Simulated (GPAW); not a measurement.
# Si K ELNES/XANES of CaSi2 (P-3m1) from DFT

Aim: the dependence of the Si K near-edge features of CaSi2 (P-3m1) on volume.

Main program and level: GPAW 26.7.0; X-ray absorption from dipole matrix elements to empty bands, plane-wave PAW LDA.

**1. Set-up**

It takes space group P-3m1 (No. 164, trigonal). The conventional cell has a = 3.850 Å, b = 3.850 Å, c = 5.200 Å, α = 90.00°, β = 90.00°, γ = 120.00°. Ca has 6 Si at 3.04 Å nearest. Nearest to Si lie 3 Si at 2.45 Å and 3 Ca at 3.04 Å. Farther neighbours are not listed.

**2. The field without a hole**

The ground state comes first: it tells whether the system has a gap, which decides how the excited electron is treated.

Input file scf.py:

```python
import numpy as np
from ase import Atoms
from ase.parallel import parprint, paropen
from gpaw import GPAW, PW, FermiDirac, Mixer, MixerDif, setup_paths
from gpaw.test import gen
setup_paths.insert(0, '.')
gen('Si', name='nch1s', xcname='LDA', corehole=(1, 0, 0), write_xml=True)
from gpaw.mpi import world
world.barrier()

atoms = Atoms('CaSi2',
    cell=[[3.85, 0, 0],
     [-1.925, 3.3341978, 0],
     [0, 0, 5.2]],
    scaled_positions=[[0, 0, 0],
     [0.66666667, 0.33333333, 0.6],
     [0.33333333, 0.66666667, 0.4]],
    pbc=True)
atoms.calc = calc = GPAW(legacy_gpaw=True, mode=PW(430), xc='LDA', setups={1: 'nch1s'},
    kpts={'size': (7, 7, 5), 'gamma': True}, occupations=FermiDirac(0.05),
    charge=0, mixer=Mixer(0.1, 5, 50), maxiter=150,
    convergence={'density': 0.0001}, txt='scf.txt')
energy = atoms.get_potential_energy() + calc.get_reference_energy()
ef = calc.get_fermi_level()
out = dict(energy=energy, fermi=ef, forces=atoms.get_forces().tolist())
parprint(f'all-electron energy {energy:.4f} eV, Fermi level {ef:.4f} eV')
ev = np.array([[calc.get_eigenvalues(k, s) for k in range(len(calc.get_ibz_k_points()))] for s in range(calc.get_number_of_spins())])
out['homo'], out['lumo'], out['counts'] = ev[ev < ef].max(), ev[ev > ef].min(), sorted(set((ev < ef).sum((0, 2)).tolist()))
out['filled'] = (ev[:, 0] < ef).sum(1).tolist()
import json
with paropen('out.json', 'w') as f:
    json.dump(out, f)
```

On the command line:

```bash
$ OMP_NUM_THREADS=1 mpirun -n 2 gpaw python scf.py
```

Numbers of over 12 decimals in the logs are rounded to 6 here.

What it wrote:

```text
Input parameters:
  convergence: {density: 0.0001}
  kpts: {gamma: True,
         size: (7, 7, 5)}
  maxiter: 150
  mixer: {backend: pulay,
          beta: 0.1,
          method: separate,
          nmaxold: 5,
          weight: 50}
  mode: {ecut: 430.0,
         name: pw}
  occupations: {fixmagmom: False,
                name: fermi-dirac,
                width: 0.05}
  setups: {1: nch1s}

Initialize ...

[... PAW data sets ...]

Reference energy: -34183.839229  # eV

Spin-paired calculation

[... convergence settings ...]
Symmetries present (total): 2
  [... symmetry matrices ...]

245 k-points: 7 x 7 x 5 Monkhorst-Pack grid
72 k-points in the irreducible part of the Brillouin zone
       k-points in crystal coordinates                weights
   0:     0.00000000    0.00000000    0.00000000          1/245
   1:     0.00000000    0.00000000    0.20000000          2/245
   2:     0.00000000    0.00000000    0.40000000          2/245
   3:     0.00000000    0.14285714   -0.40000000          2/245
   4:     0.00000000    0.14285714   -0.20000000          2/245
   5:     0.00000000    0.14285714    0.00000000          2/245
   6:     0.00000000    0.14285714    0.20000000          2/245
   7:     0.00000000    0.14285714    0.40000000          2/245
   8:     0.00000000    0.28571429   -0.40000000          2/245
   9:     0.00000000    0.28571429   -0.20000000          2/245
          ...
  71:     0.42857143    0.42857143    0.40000000          4/245

Wave functions: Plane wave expansion
  Cutoff energy: 430.000 eV
  Number of coefficients (min, max): 1339, 1385
  Pulay-stress correction: 0.000000 eV/Ang^3 (de/decut=0.000000)
  Using FFTW library
  Wavefunction extrapolation:
    Improved wavefunction reuse through dual PAW basis

Occupation numbers: Fermi-Dirac:
  width: 0.0500  # eV

Eigensolver
   Davidson(niter=2)

Densities:
  Coarse grid: 20*20*25 grid
  Fine grid: 40*40*50 grid
  Total Charge: 0.000000

Density mixing:
  Method: separate
  Backend: pulay
  Linear mixing parameter: 0.1
  old densities: 5
  Width of damping distribution: 1.1
  Damping of long wavelength oscillations: 50

[... Hamiltonian set-up ...]
Number of atoms: 3
Number of atomic orbitals: 13
Number of bands in calculation: 13
Number of valence electrons: 18
Bands to converge: occupied

... initialized

Initializing position-dependent things.

Density initialized from atomic densities
Creating initial wave functions:
  13 bands from LCAO basis set

         Si  Si

       Ca

Atomic positions and initial magnetic moments

Positions:
   0 Ca     0.000000    0.000000    0.000000    ( 0.0000,  0.0000,  0.0000)
   1 Si     1.925000    1.111399    3.120000    ( 0.0000,  0.0000,  0.0000)
   2 Si    -0.000000    2.222799    2.080000    ( 0.0000,  0.0000,  0.0000)

Unit cell:
           periodic     x           y           z      points  spacing
  1. axis:    yes    3.850000    0.000000    0.000000    20     0.1667
  2. axis:    yes   -1.925000    3.334198    0.000000    20     0.1667
  3. axis:    yes    0.000000    0.000000    5.200000    25     0.2080

  Lengths:   3.850000   3.850000   5.200000
  Angles:   90.000000  90.000000 120.000000

Effective grid spacing dv^(1/3) = 0.1883

iter:   1   -15.217369
iter:   2   -15.319558   -0.79  -1.07
iter:   3   -15.307913   -1.25  -1.14
iter:   4   -15.363443   -1.45  -1.30
iter:   5   -15.321620   -2.77  -1.76
iter:   6   -15.316979   -3.38  -2.09
iter:   7   -15.315931c  -3.73  -2.25
iter:   8   -15.315115c  -4.00  -2.53
iter:   9   -15.315029c  -4.26  -2.89
iter:  10   -15.315008c  -5.37  -3.07
iter:  11   -15.315014c  -5.59  -3.75
iter:  12   -15.315009c  -6.29  -3.54
iter:  13   -15.315009c  -7.48c -4.19c

Converged after 13 iterations.

Dipole moment: (0.000000, -0.000000, 0.000000) |e|*Ang

Energy contributions relative to reference atoms: (reference = -34183.839229)

Kinetic:        +10.769696
Potential:       -6.783689
External:        +0.000000
XC:             -18.685733
Entropy (-ST):   -0.004966
Local:           -0.612801
SIC:             +0.000000
--------------------------
Free energy:    -15.317492
Extrapolated:   -15.315009

Showing only first 2 kpts
 Kpt  Band  Eigenvalues  Occupancy
  0     7      4.93764    2.00000
  0     8      4.93764    2.00000
  0     9      7.72204    0.00000
  0    10      8.37240    0.00000

  1     7      5.03352    2.00000
  1     8      5.03352    2.00000
  1     9      7.64862    0.00000
  1    10      7.64862    0.00000

Fermi level: 5.99837

No gap
No difference between direct/indirect transitions

Forces in eV/Ang:
  0 Ca    0.00000   -0.00000    0.00000
  1 Si    0.00000   -0.00000   -0.85762
  2 Si    0.00000    0.00000    0.85762
Scalar-relativistic atomic LDA calculation for Si (Silicon, Z=14)
Core hole in 1s state (1s occupation: 2.0)
450 radial gridpoints.
|------------------------------------------------|
|------------------------------------------------|
[... the atom generator's iteration count ...]

Energy contributions:
-------------------------
Kinetic:     +289.200818
XC:           -19.595459
Potential:   -558.407745
-------------------------
Total:       -288.802385

state      eigenvalue         ekin         rmax
-----------------------------------------------
1s^2.0 :   -65.348349    92.179850        0.073
2s^2.0 :    -5.098251    13.047377        0.456
2p^6.0 :    -3.513548    12.237934        0.387
3s^2.0 :    -0.399754     1.628943        1.773
3p^2.0 :    -0.152955     1.030438        2.146
-----------------------------------------------
(units: Bohr and Hartree)

Generating PAW setup
Kinetic energy of the core from tauc = 284.492433
Cutoffs:
rc(s)=2.000
rc(p)=2.000
rc(d)=2.000
rc(vbar)=1.800
rc(comp)=2.000
rc(nct)=2.000

Kinetic energy of the core states: 283.882055
Charge: 0.0
Core electrons: 10.0
Valence electrons: 4.0
Pseudo-core charge: 0.185992
Shape function alpha=2.500
Pseudo-electron charge 4.425116
state    eigenvalue         norm
--------------------------------
3s(2) :    -0.399754     1.114161
*s    :     0.600246
3p(2) :    -0.152955     1.005401
*p    :     0.847045
*d    :     0.000000
--------------------------------

Diagonalizing with gridspacing h=0.050

state   all-electron     PAW
-------------------------------
3s:      -0.399754    -0.399911
3p:      -0.152955    -0.153089
*d:                    0.032715
*f:                    0.069217
-------------------------------
all-electron energy -34199.1542 eV, Fermi level 5.9984 eV
```

Wall time 12 s (2 MPI ranks of Arm Neoverse V1, shared host); peak memory 0.19 GiB.

The mesh shows no gap, so the system is treated as a metal and the core electron is put at the Fermi level (neutral cell).

**3. Reference energy of the supercell**

The photon energy needs a difference of total energies, so the cell and mesh of the coming hole run are first run without a hole.

Edit scf.py of step 2 so:

```diff
@@ -10,12 +10,18 @@
 
-atoms = Atoms('CaSi2',
-    cell=[[3.85, 0, 0],
-     [-1.925, 3.3341978, 0],
-     [0, 0, 5.2]],
+atoms = Atoms('Ca3Si6',
+    cell=[[3.85, 0, 5.2],
+     [-1.925, 3.3341978, 5.2],
+     [-1.925, -3.3341978, 5.2]],
     scaled_positions=[[0, 0, 0],
-     [0.66666667, 0.33333333, 0.6],
-     [0.33333333, 0.66666667, 0.4]],
+     [0.33333333, 0.33333333, 0.33333333],
+     [0.66666667, 0.66666667, 0.66666667],
+     [0.53333333, 0.2, 0.86666667],
+     [0.86666667, 0.53333333, 0.2],
+     [0.2, 0.86666667, 0.53333333],
+     [0.13333333, 0.46666667, 0.8],
+     [0.46666667, 0.8, 0.13333333],
+     [0.8, 0.13333333, 0.46666667]],
     pbc=True)
-atoms.calc = calc = GPAW(legacy_gpaw=True, mode=PW(430), xc='LDA', setups={1: 'nch1s'},
-    kpts={'size': (7, 7, 5), 'gamma': True}, occupations=FermiDirac(0.05),
+atoms.calc = calc = GPAW(legacy_gpaw=True, mode=PW(430), xc='LDA', setups={3: 'nch1s'},
+    kpts={'size': (4, 4, 4), 'gamma': True}, occupations=FermiDirac(0.1),
     charge=0, mixer=Mixer(0.1, 5, 50), maxiter=150,
```

What it wrote:

```text
Input parameters:
  convergence: {density: 0.0001}
  kpts: {gamma: True,
         size: (4, 4, 4)}
  maxiter: 150
  mixer: {backend: pulay,
          beta: 0.1,
          method: separate,
          nmaxold: 5,
          weight: 50}
  mode: {ecut: 430.0,
         name: pw}
  occupations: {fixmagmom: False,
                name: fermi-dirac,
                width: 0.1}
  setups: {3: nch1s}

Initialize ...

[...]
3s(2) :    -0.399754     1.114161
*s    :     0.600246
3p(2) :    -0.152955     1.005401
*p    :     0.847045
*d    :     0.000000
--------------------------------

Diagonalizing with gridspacing h=0.050

state   all-electron     PAW
-------------------------------
3s:      -0.399754    -0.399911
3p:      -0.152955    -0.153089
*d:                    0.032715
*f:                    0.069217
-------------------------------
all-electron energy -102597.4842 eV, Fermi level 5.9839 eV
[key lines of the parts left out:]
Converged after 15 iterations.
Dipole moment: (0.000000, -0.000000, 0.000000) |e|*Ang
Free energy:    -45.985310
Fermi level: 5.98392
```

The job ended after 52 s (2 MPI ranks; peak memory 0.28 GiB; 1.7 min of CPU time).

Reference energy: -102597.484 eV with the cores included.

(Part 1 of 3 ends here.)

[Banner, clock and machine lines of the logs are left out without a mark of their own.]

[Logs are printed without paths, hosts, clocks, repeated set-up lines and the standing remarks that a program may print on its own settings, such as how far it seeks lower states.]

[Hosts, paths, dates, database ids (printed as entryN), source tags and the programs' standing remarks are cut or masked in the printed files.]

[Lists of maxima count a maximum above −3 eV only where it reaches 4 % of the highest in the window and stands out from its surroundings by 2 % of it (1.5 % where it reaches 55 %); shoulders and weaker maxima are passed over, and of the rest the first, up to two pre-edge ones and the few strongest are named.]
